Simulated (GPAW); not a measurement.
Consider LiB (P6_3/mmc).

```cif
data_structure
_symmetry_space_group_name_H-M 'P 1'
_symmetry_Int_Tables_number 1
_cell_length_a 4.0097
_cell_length_b 4.0097
_cell_length_c 3.0954
_cell_angle_alpha 90.000
_cell_angle_beta 90.000
_cell_angle_gamma 120.000
_cell_volume 43.10
loop_
_atom_site_label
_atom_site_type_symbol
_atom_site_fract_x
_atom_site_fract_y
_atom_site_fract_z
_atom_site_occupancy
B1 B 0.00000 0.00000 0.75000 1
B2 B 0.00000 0.00000 0.25000 1
Li3 Li 0.66667 0.33333 0.75000 1
Li4 Li 0.33333 0.66667 0.25000 1
```

Absorber: atom 3, with 3 B at 2.32 Å (trigonal planar, site symmetry -6m2). Method: GPAW, LDA, excited-electron core hole (neutral cell), 24-atom cell with 6.9 Å between holes, 6×6×6 k points, dipole transitions, Gaussian full width 0.9 eV up to 4 eV, rising linearly to 3.5 eV at 25 eV.

What does the Li K edge look like?

Main maxima up to 24 eV above the zero (height): 3.6 eV (2.03), 8.6 eV (1.50), 10.8 eV (1.71) and 19.9 eV (0.63). A K edge sees empty p states on the absorber. The total-energy difference is 57.06 eV. One term is added: -3.34 eV, since the hole is spin-paired here and a spin-polarised one costs that much less in the free atom (computed apart). The photon energy is then 53.72 eV. The tabulated edge of the element is 54.7 eV. The functional leaves an error in such absolute values: in the free atom LDA prices this hole 1.0 eV below PBE (computed apart), and PBE is itself good to a few eV.

The Li K spectrum (energy from the lowest empty level; intensity scaled to a mean of 1 over the first 20 eV; polarised curves are means over the symmetry-equivalent atoms):

| E (eV) | isotropic | ε ⊥ c | ε ∥ c |
| --- | --- | --- | --- |
| -2.00 | 0.00 | 0.00 | 0.00 |
| -1.25 | 0.00 | 0.00 | 0.00 |
| -0.50 | 0.04 | 0.02 | 0.06 |
| 0.25 | 0.30 | 0.20 | 0.50 |
| 1.00 | 0.51 | 0.31 | 0.90 |
| 1.75 | 0.72 | 0.48 | 1.22 |
| 2.50 | 1.49 | 1.37 | 1.74 |
| 3.25 | 2.00 | 2.24 | 1.52 |
| 4.00 | 2.00 | 1.93 | 2.12 |
| 4.75 | 1.42 | 1.45 | 1.35 |
| 5.50 | 1.10 | 1.10 | 1.09 |
| 6.25 | 0.95 | 1.02 | 0.80 |
| 7.00 | 0.93 | 1.09 | 0.62 |
| 7.75 | 1.24 | 1.26 | 1.21 |
| 8.50 | 1.49 | 1.13 | 2.22 |
| 9.25 | 1.41 | 0.96 | 2.31 |
| 10.00 | 1.48 | 1.34 | 1.74 |
| 10.75 | 1.71 | 1.90 | 1.33 |
| 11.50 | 1.51 | 1.84 | 0.87 |
| 12.25 | 1.11 | 1.41 | 0.52 |
| 13.00 | 0.84 | 1.08 | 0.37 |
| 13.75 | 0.67 | 0.85 | 0.32 |
| 14.50 | 0.56 | 0.70 | 0.27 |
| 15.25 | 0.45 | 0.57 | 0.21 |
| 16.00 | 0.36 | 0.44 | 0.20 |
| 16.75 | 0.34 | 0.36 | 0.28 |
| 17.50 | 0.40 | 0.38 | 0.46 |
| 18.25 | 0.52 | 0.44 | 0.66 |
| 19.00 | 0.60 | 0.51 | 0.78 |
| 19.75 | 0.63 | 0.55 | 0.79 |
| 20.50 | 0.62 | 0.55 | 0.77 |
| 21.25 | 0.60 | 0.52 | 0.75 |
| 22.00 | 0.56 | 0.48 | 0.74 |
| 22.75 | 0.54 | 0.45 | 0.74 |
| 23.50 | 0.54 | 0.44 | 0.75 |
| 24.25 | 0.56 | 0.47 | 0.75 |
| 25.00 | 0.58 | 0.51 | 0.73 |
| 25.75 | 0.59 | 0.54 | 0.69 |
| 26.50 | 0.58 | 0.55 | 0.64 |
| 27.25 | 0.57 | 0.56 | 0.60 |
| 28.00 | 0.56 | 0.55 | 0.57 |
| 28.75 | 0.54 | 0.53 | 0.54 |
| 29.50 | 0.51 | 0.51 | 0.52 |
| 30.25 | 0.49 | 0.49 | 0.49 |

The structure is a computed Materials Project entry and may be a hypothetical form.

What the underlying runs cost (GPAW, LDA, LiB, cutoff 500 eV), all on 4 MPI ranks of Arm Neoverse V2, shared host:

| run | atoms | k-mesh | spectrum's k-mesh | empty bands | core hole | wall time |
| --- | --- | --- | --- | --- | --- | --- |
| SCF | 4 | 7×7×8 | – | – | – | 8.5 s |
| core-level spectrum | 24 | 5×5×5 | 6×6×6 | 156 | XCH | 17 min |

[Banner, clock and machine lines of the logs are left out without a mark of their own.]

[Logs are printed without paths, hosts, clocks, repeated set-up lines and the standing remarks that a program may print on its own settings, such as how far it seeks lower states.]

[Hosts, paths, dates, database ids (printed as entryN), source tags and the programs' standing remarks are cut or masked in the printed files.]

[Lists of maxima count a maximum above −3 eV only where it reaches 4 % of the highest in the window and stands out from its surroundings by 2 % of it (1.5 % where it reaches 55 %); shoulders and weaker maxima are passed over, and of the rest the first, up to two pre-edge ones and the few strongest are named.]
